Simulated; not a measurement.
# ZrPbO3 (Pm-3m): phonons and vibrational spectra, part 3 of 3

Aim: the vibrations of ZrPbO3 (Pm-3m), their spectra, and whether the structure is stable.

DFT PBEsol, scalar-relativistic, plane waves, PAW; PAW set soft_1.

So far. Step 5 (Relaxing to small forces for the phonons, k-mesh …): The forces vanish by symmetry and the pressure is -0.004 GPa, within the tolerances set. The cell now holds 14.20 Å³/atom. Step 6 (Linear response at the zone centre): Before it was imposed, the acoustic sum rule was missed by 1.0e-4 eV/Å² and the charge sum rule by 2.6e-4 e. Small misses are needed for a sound result but don't prove that mesh and cutoff are converged. The relaxed cell has a = 4.141 Å (conventional setting).

### 7. Phonons on a q mesh

Stability and thermal properties need the whole zone. Linear response on a 2×2×2 q mesh gives force constants as far as a supercell of that size would, and the tensors from the zone-centre run are typed in so that the long-range dipole term is interpolated apart.

input.yaml

```yaml
crystal:
  lattice:
    - [4.1411716751, 0.0, 0.0]
    - [0.0, 4.1411716751, 0.0]
    - [0.0, 0.0, 4.1411716751]
  atoms:
    - { symbol: Zr, position: [0.0, 0.0, 0.0] }
    - { symbol: Pb, position: [0.5, 0.5, 0.5] }
    - { symbol: O, position: [0.5, 0.0, 0.0] }
    - { symbol: O, position: [0.0, 0.0, 0.5] }
    - { symbol: O, position: [0.0, 0.5, 0.0] }
kpoints:
  mp_grid: { grid: [12, 12, 12] }
hamiltonian:
  xc: pbesol
  pseudopotentials: { kind: paw, paw: { folder: soft_1 }, xc_functional: pbe }
scf:
  occupations: { method: fixed }
output:
  eigenvalues: true
phonons:
  method: dfpt
  qmesh: [2, 2, 2]
  temperatures: { t_max: 1000, t_step: 50 }
  qpath:
    path:
      - [[0.0, 0.0, 0.0], [0.0, 0.5, 0.0], [0.5, 0.5, 0.0], [0.0, 0.0, 0.0], [0.5, 0.5, 0.5], [0.0, 0.5, 0.0]]
      - [[0.5, 0.5, 0.5], [0.5, 0.5, 0.0]]
    npoints: 10
  non_analytic_term:
    high_frequency_dielectric_tensor: [[6.951, 0.0, 0.0], [0.0, 6.951, 0.0], [0.0, 0.0, 6.951]]
    born_effective_charges:
      - { species: Zr, tensor: [[5.9281, 0.0, 0.0], [0.0, 5.9281, 0.0], [0.0, 0.0, 5.9281]] }
      - { species: Pb, tensor: [[3.9135, 0.0, 0.0], [0.0, 3.9135, 0.0], [0.0, 0.0, 3.9135]] }
      - { species: O, tensor: [[-4.9007, 0.0, 0.0], [0.0, -2.4705, 0.0], [0.0, 0.0, -2.4705]] }
      - { species: O, tensor: [[-2.4705, 0.0, 0.0], [0.0, -2.4705, 0.0], [0.0, 0.0, -4.9007]] }
      - { species: O, tensor: [[-2.4705, 0.0, 0.0], [0.0, -4.9007, 0.0], [0.0, 0.0, -2.4705]] }
    source: "zone-centre run at this cell"
```

Launch:

```bash
$ dft run input.yaml --threads 4 --pin off --max-ram 10240MiB --backend cpu --events-out ev --progress --plain --runs-dir out
```

Numbers of over 12 decimals in the logs are rounded to 6 here.

What it wrote:

```text
[...]
Crystal: 5 atoms, lattice volume = 71.018 Å³
Basis set: ecut = 420 eV, 1357 PW (Γ), exchange–correlation on 60×60×60 points (8 copies of the dense FFT grid, shifted against one another)
Bands: 27, of which v1, the nominal top of the filled ones, is band 22 counted from 1 (21 counted from 0)
Symmetry: 48 space group operations
k-points: 84 of 1728
[...]
SCF iter   1: F=—  HF=-17574.414844 eV  |F-HF|=—  |Δ(HF+E_count)|=         —  Δρ=5.49e-2  dr2=3.89e0  ethr=3.10e-3  ⟨swp⟩=4.5  Hψ=8843  notcnv=0  defer=203
[...]
SCF iter  11: F=-17573.071725 eV  HF=-17573.071725 eV  |F-HF|=3.64e-12  |Δ(HF+E_count)|=  3.64e-12  Δρ=2.19e-8  dr2=2.04e-13  ethr=1.00e-12  ⟨swp⟩=11.3  Hψ=12683  notcnv=0
SCF 1 converged in 11 iterations: F = -17573.071725 eV  dr2 = 2.04e-13
[...]
NSCF: frozen V_eff on 84 k-points
[...]
DFPT response loops at q = (0, 0, 0) (fractional): preconditioner auto → none (the input reference at scf.mixing.eps_inf says where Resta's filter doesn't serve); β = 0.50; Broyden in place of MSR1
[...]
SCF converged after 11 iterations
Free energy (F): -17573.071725 eV
[...]
Internal energy: -17573.071725 eV  (E = F + TS)
E sigma→0 (E₀):  -17573.071725 eV
Fermi energy:    9.664449 eV
[...]
--- Band table (eV; the first three rows and the last of 84) ---
  k-point 0: bands = [... 18 lower, 8.6310, 9.2824, 9.2824, 9.2824, 13.3653, 13.3653, 13.3653, 16.1530, ... 1 higher]
  k-point 1: bands = [... 18 lower, 8.6135, 9.0758, 9.2666, 9.2666, 13.3683, 13.5108, 13.5108, 15.7170, ... 1 higher]
  k-point 2: bands = [... 18 lower, 8.5662, 8.6737, 9.2409, 9.2409, 13.3765, 13.8863, 13.8863, 14.8371, ... 1 higher]
  k-point 83: bands = [... 18 lower, 6.1206, 9.6389, 9.6389, 9.6389, 15.3543, 15.3543, 15.3543, 16.9514, ... 1 higher]
--- Phonons (Γ-DFPT): 4 representative perturbations + reference (Σ response iterations 13) ---
  ASR residual: 6.259e-5 → 0.000e0 eV/Å²; symmetrization residual: 2.678e-6 eV/Å²
  ASR residual per site (eV/Å²): 6.26e-5 3.39e-6 1.73e-5 1.73e-5 1.73e-5
[...]
--- Phonons (arbitrary-q DFPT): 4 irreducible q on the 2×2×2 mesh ---
  q = [0.0000, 0.0000, 0.0000] (star 1, of the zone-centre solve; hermiticity 3.43e-7, symmetrization 6.55e-13): -134.27 -134.27 -134.27 -0.00 0.00 0.00 70.44 70.44 70.44 153.95 153.95 153.95 548.86 548.86 548.86
  q = [0.0000, 0.0000, -0.5000] (star 3, 9 solved perturbations in 2646 linear systems a pass and spin channel, the states on 343 of 1728 k-point pairs; hermiticity 1.20e-7, symmetrization 1.00e-13): -54.79 -54.79 53.57 53.57 90.46 129.57 139.43 139.43 194.84 194.84 206.16 379.12 543.62 543.62 748.29
[...]
sum rule: each row above includes the acoustic sum rule's correction from the zone centre's row sums; it moved no ω² by more than (0.54 cm⁻¹)²
  mesh force constants: q→R imaginary residual 1.23e-17; ASR residual 6.259e-5 → 0.000e0 eV/Å²; symmetrization residual 1.243e-14 eV/Å²
  interpolated dispersion: 63 rows × 15 modes
  density of states and harmonic sums: on the 16×16×16 q-mesh, interpolated from the force constants of a 2×2×2 supercell (with the dipole–dipole term of supplied tensors)
  largest difference from the sums on the solved wave vectors: F 1.68e-2 eV, S 2.55e-5 and C_V 6.26e-6 eV/K
  zero-point energy: 0.215758 eV/cell   skipped modes (ω ≤ 0): 616, of them read as no rigid motion or as one in doubt: 613 (3.728e0 modes/cell left out, lowest -182.41 cm⁻¹)   left out of the sums: 2.49e-1 of the cell's modes: C_V's classical limit lies that fraction below 3 k_B per atom; for a crystal, a wire or a layer, F and S can be off by more, and a phonons.interpolated_qmesh denser along its periods is the remedy for the sampling
```

Run time: 5.5 min. Hardware: 4 threads of Intel Xeon Platinum 8259CL at 2.50GHz (Skylake/Cascade Lake), shared host; peak memory 1.8 GiB.

Numbers from this step:

* sum-rule residual before enforcement: 6.26e-5 eV/Å²
* lowest frequency on the path: -182.4 cm⁻¹
* highest frequency on the path or at a solved wavevector: 834 cm⁻¹
* lowest mode on the q mesh (acoustic modes at Γ apart): -182.4 cm⁻¹

Frequencies (cm⁻¹) solved at each irreducible wavevector; negative means imaginary. Frequencies by wavevector, by row:

| q in reciprocal lattice units | star | mode 1 | mode 2 | mode 3 | mode 4 | mode 13 | mode 14 | mode 15 |
| --- | --- | --- | --- | --- | --- | --- | --- | --- |
| 0 0 0 | 1 | -134.3 | -134.3 | -134.3 | 0 | 548.9 | 548.9 | 548.9 |
| 0 0 -0.5 | 3 | -54.8 | -54.8 | 53.6 | 53.6 | 543.6 | 543.6 | 748.3 |
| 0 -0.5 -0.5 | 3 | -176.8 | -89.6 | -89.6 | -15.8 | 537.1 | 601.8 | 803.5 |
| -0.5 -0.5 -0.5 | 1 | -182.4 | -182.4 | -182.4 | -52.1 | 591.6 | 591.6 | 834 |

Interpolated from a 2×2×2 q mesh, rough between the solved points, with the LO-TO term (at Γ the limit along the path; where Γ stands inside the path, tables give the limit on arrival). Phonon branches along the path, in cm⁻¹:

| point | branch 1 | branch 2 | branch 3 | branch 4 | branch 12 | branch 13 | branch 14 | branch 15 |
| --- | --- | --- | --- | --- | --- | --- | --- | --- |
| Γ | -134 | -134 | 0 | 0 | 323 | 549 | 549 | 684 |
| halfway | -97 | -97 | 39 | 39 | 349 | 546 | 546 | 715 |
| X | -55 | -55 | 54 | 54 | 379 | 544 | 544 | 748 |
| halfway | -124 | -63 | -59 | -39 | 368 | 541 | 580 | 771 |
| M | -177 | -90 | -90 | -16 | 352 | 537 | 602 | 804 |
| halfway | -118 | -65 | -48 | 10 | 352 | 544 | 572 | 736 |
| Γ | -134 | -134 | 0 | 0 | 323 | 549 | 549 | 684 |
| halfway | -107 | -107 | -84 | -5 | 346 | 571 | 571 | 756 |
| R | -182 | -182 | -182 | -52 | 297 | 592 | 592 | 834 |
| halfway | -127 | -119 | -77 | -45 | 353 | 570 | 582 | 788 |
| X | -55 | -55 | 54 | 54 | 379 | 544 | 544 | 748 |
| jump to R | -182 | -182 | -182 | -52 | 297 | 592 | 592 | 834 |
| halfway | -180 | -126 | -126 | -36 | 325 | 571 | 597 | 814 |
| M | -177 | -90 | -90 | -16 | 352 | 537 | 602 | 804 |

Tetrahedra on a 16×16×16 mesh, mean over bins of 10 cm-1. Interpolated from a 2×2×2 q mesh, rough between the solved points. Phonon density of states against wavenumber; read off at these points:

| wavenumber (cm⁻¹) | phonon density of states (1/cm⁻¹/cell) |
| --- | --- |
| -185 | 3.3e-4 |
| -155 | 0.0114 |
| -125 | 0.0169 |
| -105 | 0.0240 |
| -75 | 0.0295 |
| -45 | 0.0428 |
| -15 | 0.00823 |
| 5 | 0.00738 |
| 35 | 0.0146 |
| 65 | 0.0232 |
| 95 | 0.0203 |
| 115 | 0.0246 |
| 145 | 0.0372 |
| 175 | 0.0255 |
| 205 | 0.0326 |
| 215 | 0.0343 |
| 225 | 0.0308 |
| 255 | 0.0275 |
| 285 | 0.0216 |
| 315 | 0.00239 |
| 335 | 0.0100 |
| 355 | 0.0352 |
| 365 | 0.0192 |
| 395 | 0 |
| 425 | 0 |
| 445 | 0 |
| 475 | 0 |
| 505 | 0 |
| 535 | 0.00238 |
| 545 | 0.0516 |
| 555 | 0.0397 |
| 585 | 0.0282 |
| 615 | 0 |
| 645 | 1.0e-5 |
| 665 | 2.0e-5 |
| 695 | 0.00208 |
| 725 | 0.00518 |
| 755 | 0.0121 |
| 775 | 0.0106 |
| 805 | 0.00764 |
| 835 | 2.5e-4 |

The partial phonon density of states has structure finer than the step of the table below, so its rows give means over 25 cm⁻¹, whole bins alone (the curve runs from -190 to 867 cm⁻¹). Peaks (cm⁻¹: height): O -110.0: 0.0201, 215.6: 0.0191, 355.1: 0.0206, 547.9: 0.0394, 760.5: 0.0111; Pb -43.6: 0.0341, 49.5: 0.0109; Zr 162.4: 0.0151, 242.2: 0.0143, 355.1: 0.00712.

Phonopy on the run's constants, 13x13x13 mesh, Gaussian sigma 7.5 cm-1. Interpolated from a 2×2×2 q mesh, rough between the solved points. Partial phonon density of states against wavenumber; means over each step; values in 1/cm⁻¹/cell:

| wavenumber (cm⁻¹) | O | Pb | Zr |
| --- | --- | --- | --- |
| -175 | 0.00735 | 3.6e-5 | 0 |
| -150 | 0.0119 | 3.8e-4 | 7.5e-6 |
| -125 | 0.0139 | 0.00338 | 5.1e-5 |
| -100 | 0.0149 | 0.0102 | 7.3e-5 |
| -75 | 0.0110 | 0.0186 | 1.1e-4 |
| -50 | 0.00550 | 0.0286 | 2.1e-4 |
| -25 | 0.00229 | 0.0160 | 2.1e-4 |
| 0 | 9.5e-4 | 0.00332 | 1.4e-4 |
| 25 | 0.00378 | 0.00803 | 6.6e-4 |
| 50 | 0.00995 | 0.0104 | 0.00193 |
| 75 | 0.0131 | 0.00737 | 0.00294 |
| 100 | 0.0120 | 0.00341 | 0.00504 |
| 125 | 0.0143 | 0.00230 | 0.00998 |
| 150 | 0.0140 | 0.00155 | 0.0125 |
| 175 | 0.0127 | 0.00114 | 0.0123 |
| 200 | 0.0170 | 0.00108 | 0.0119 |
| 225 | 0.0168 | 9.5e-4 | 0.0131 |
| 250 | 0.0133 | 8.7e-4 | 0.0136 |
| 275 | 0.0109 | 9.1e-4 | 0.0118 |
| 300 | 0.00760 | 7.5e-4 | 0.00896 |
| 325 | 0.00539 | 2.0e-4 | 0.00262 |
| 350 | 0.0171 | 3.1e-4 | 0.00568 |
| 375 | 0.00638 | 8.9e-5 | 0.00337 |
| 400 | 1.1e-4 | 3.6e-7 | 8.7e-5 |
| 425 | 0 | 0 | 0 |
| 450 | 0 | 0 | 0 |
| 475 | 0 | 0 | 0 |
| 500 | 1.8e-6 | 0 | 0 |
| 525 | 0.00465 | 0 | 2.1e-4 |
| 550 | 0.0334 | 0 | 0.00124 |
| 575 | 0.0277 | 0 | 4.3e-4 |
| 600 | 0.0120 | 0 | 4.2e-5 |
| 625 | 2.2e-4 | 0 | 0 |
| 650 | 3.4e-7 | 0 | 0 |
| 675 | 2.7e-4 | 1.4e-6 | 2.7e-5 |
| 700 | 0.00238 | 1.3e-5 | 1.8e-4 |
| 725 | 0.00527 | 2.0e-5 | 2.2e-4 |
| 750 | 0.00994 | 2.0e-5 | 1.8e-4 |
| 775 | 0.0105 | 1.1e-5 | 1.2e-4 |
| 800 | 0.00826 | 1.2e-6 | 4.8e-5 |
| 825 | 0.00241 | 0 | 6.5e-6 |
| 850 | 1.1e-4 | 0 | 0 |

Symmetry leaves 4 wavevectors to solve. The lowest mode among them, the acoustic zeros apart, lies at q = (-0.5, -0.5, -0.5) and is imaginary, 182.4i cm⁻¹, so the energy falls along it.

### 8. Another isotope, element O, natural mass 15.999 amu

An isotope changes the mass and not the force constants, so no new electronic calculation is needed; the shifts show which modes move this element.

The same force constants with the mass of O changed from 15.999 to 17.999 u (phonopy, no LO-TO term). Both lists are sorted by frequency; levels can cross, so a row need not hold one and the same mode. Modes under 3 cm⁻¹ are left out. Isotope shifts, by row, the first 40 of 57 rows:

| q | rank | natural mass (cm⁻¹) | changed mass (cm⁻¹) |
| --- | --- | --- | --- |
| 0 0 0 | 1 | -134.3 | -128.8 |
| 0 0 0 | 2 | -134.3 | -128.8 |
| 0 0 0 | 3 | -134.3 | -128.8 |
| 0 0 0 | 7 | 70.44 | 66.41 |
| 0 0 0 | 8 | 70.44 | 66.41 |
| 0 0 0 | 9 | 70.44 | 66.41 |
| 0 0 0 | 10 | 153.9 | 152.2 |
| 0 0 0 | 11 | 153.9 | 152.2 |
| 0 0 0 | 12 | 153.9 | 152.2 |
| 0 0 0 | 13 | 548.9 | 518.8 |
| 0 0 0 | 14 | 548.9 | 518.8 |
| 0 0 0 | 15 | 548.9 | 518.8 |
| 0 0 -0.5 | 1 | -54.79 | -54.6 |
| 0 0 -0.5 | 2 | -54.79 | -54.6 |
| 0 0 -0.5 | 3 | 53.57 | 51.28 |
| 0 0 -0.5 | 4 | 53.57 | 51.28 |
| 0 0 -0.5 | 5 | 90.46 | 90.45 |
| 0 0 -0.5 | 6 | 129.6 | 122.2 |
| 0 0 -0.5 | 7 | 139.4 | 136.9 |
| 0 0 -0.5 | 8 | 139.4 | 136.9 |
| 0 0 -0.5 | 9 | 194.8 | 184.4 |
| 0 0 -0.5 | 10 | 194.8 | 184.4 |
| 0 0 -0.5 | 11 | 206.2 | 199.9 |
| 0 0 -0.5 | 12 | 379.1 | 368.6 |
| 0 0 -0.5 | 13 | 543.6 | 514 |
| 0 0 -0.5 | 14 | 543.6 | 514 |
| 0 0 -0.5 | 15 | 748.3 | 705.6 |
| 0 -0.5 -0.5 | 1 | -176.8 | -166.7 |
| 0 -0.5 -0.5 | 2 | -89.61 | -88.27 |
| 0 -0.5 -0.5 | 3 | -89.61 | -88.27 |
| 0 -0.5 -0.5 | 4 | -15.84 | -15.84 |
| 0 -0.5 -0.5 | 5 | 117.1 | 116.7 |
| 0 -0.5 -0.5 | 6 | 142.4 | 137.1 |
| 0 -0.5 -0.5 | 7 | 142.4 | 137.1 |
| 0 -0.5 -0.5 | 8 | 212 | 199.9 |
| 0 -0.5 -0.5 | 9 | 212 | 199.9 |
| 0 -0.5 -0.5 | 10 | 308.4 | 306.8 |
| 0 -0.5 -0.5 | 11 | 308.4 | 306.8 |
| 0 -0.5 -0.5 | 12 | 352.2 | 332.1 |
| 0 -0.5 -0.5 | 13 | 537.1 | 507.9 |

A mode of this element alone would shift by -5.72 %. The highest zone-centre frequency without the field goes from 548.9 to 518.8 cm⁻¹ (-5.5 %).

### 9. Another isotope, element Pb, natural mass 207.2 amu

The same for Pb, from 207.20 to 203.97 u.

A mode of this element alone would shift by +0.79 %. The highest zone-centre frequency without the field goes from 548.9 to 548.9 cm⁻¹ (+0.0 %).

### 10. Isotope substitution, element Zr, natural mass 91.222 amu

The same for Zr, from 91.22 to 95.91 u.

A mode of this element alone would shift by -2.47 %. The highest zone-centre frequency without the field goes from 548.9 to 548.3 cm⁻¹ (-0.1 %).

### 11. What came out

| Property | Result |
| --- | --- |
| space group after relaxation (within 0.01 Å) | Pm-3m |
| volume per atom | 14.2 Å³ |
| gap on the k-mesh | 2.34 eV |
| highest optical mode at the zone centre (no LO-TO term) | 549 cm⁻¹ |
| top of the zone-centre spectrum with the field | 684 cm⁻¹ |
| lowest optical zone-centre mode | -134 cm⁻¹ |
| mean high-frequency dielectric constant | 6.95 |
| largest Born charge (third of the trace) | 5.93 e |
| lowest mode on the q mesh (acoustic modes at Γ apart) | -182 cm⁻¹ |
| highest frequency on the path or at a solved wavevector | 834 cm⁻¹ |
| imaginary modes on the 2×2×2 q mesh | yes |

Modes are clearly imaginary (beyond 10i cm⁻¹) at 4 of the 4 irreducible wavevectors, most at q = (-0.5, -0.5, -0.5) (182.4i cm⁻¹), so this structure is not a minimum of the energy. Without the field, the optical modes at Γ span -134 to 549 cm⁻¹ (negative means imaginary). The highest mode in this list at Γ, 548.9 cm⁻¹, is mostly motion of O (96 % of the kinetic energy). With the macroscopic field of the longitudinal modes the top of the zone-centre spectrum lies at 684 cm⁻¹, against 549 cm⁻¹ without it. Among the real modes, the strongest infrared line is at 549 cm⁻¹. The q mesh stands for a supercell only 8.3 Å across, so branches between the solved wavevectors are rough. Spin-orbit coupling is left out, which can matter for the heavy elements here. The PAW files were made for PBE and serve the other functionals too. These are harmonic frequencies at zero temperature: anharmonic shifts, linewidths and thermal expansion are left out.

[Logs are printed without paths, hosts, clocks, repeated set-up lines and the standing remarks that a program may print on its own settings, such as how far it seeks lower states.]

[Hosts, paths, dates, database ids (printed as entryN), source tags and the programs' standing remarks are cut or masked in the printed files.]
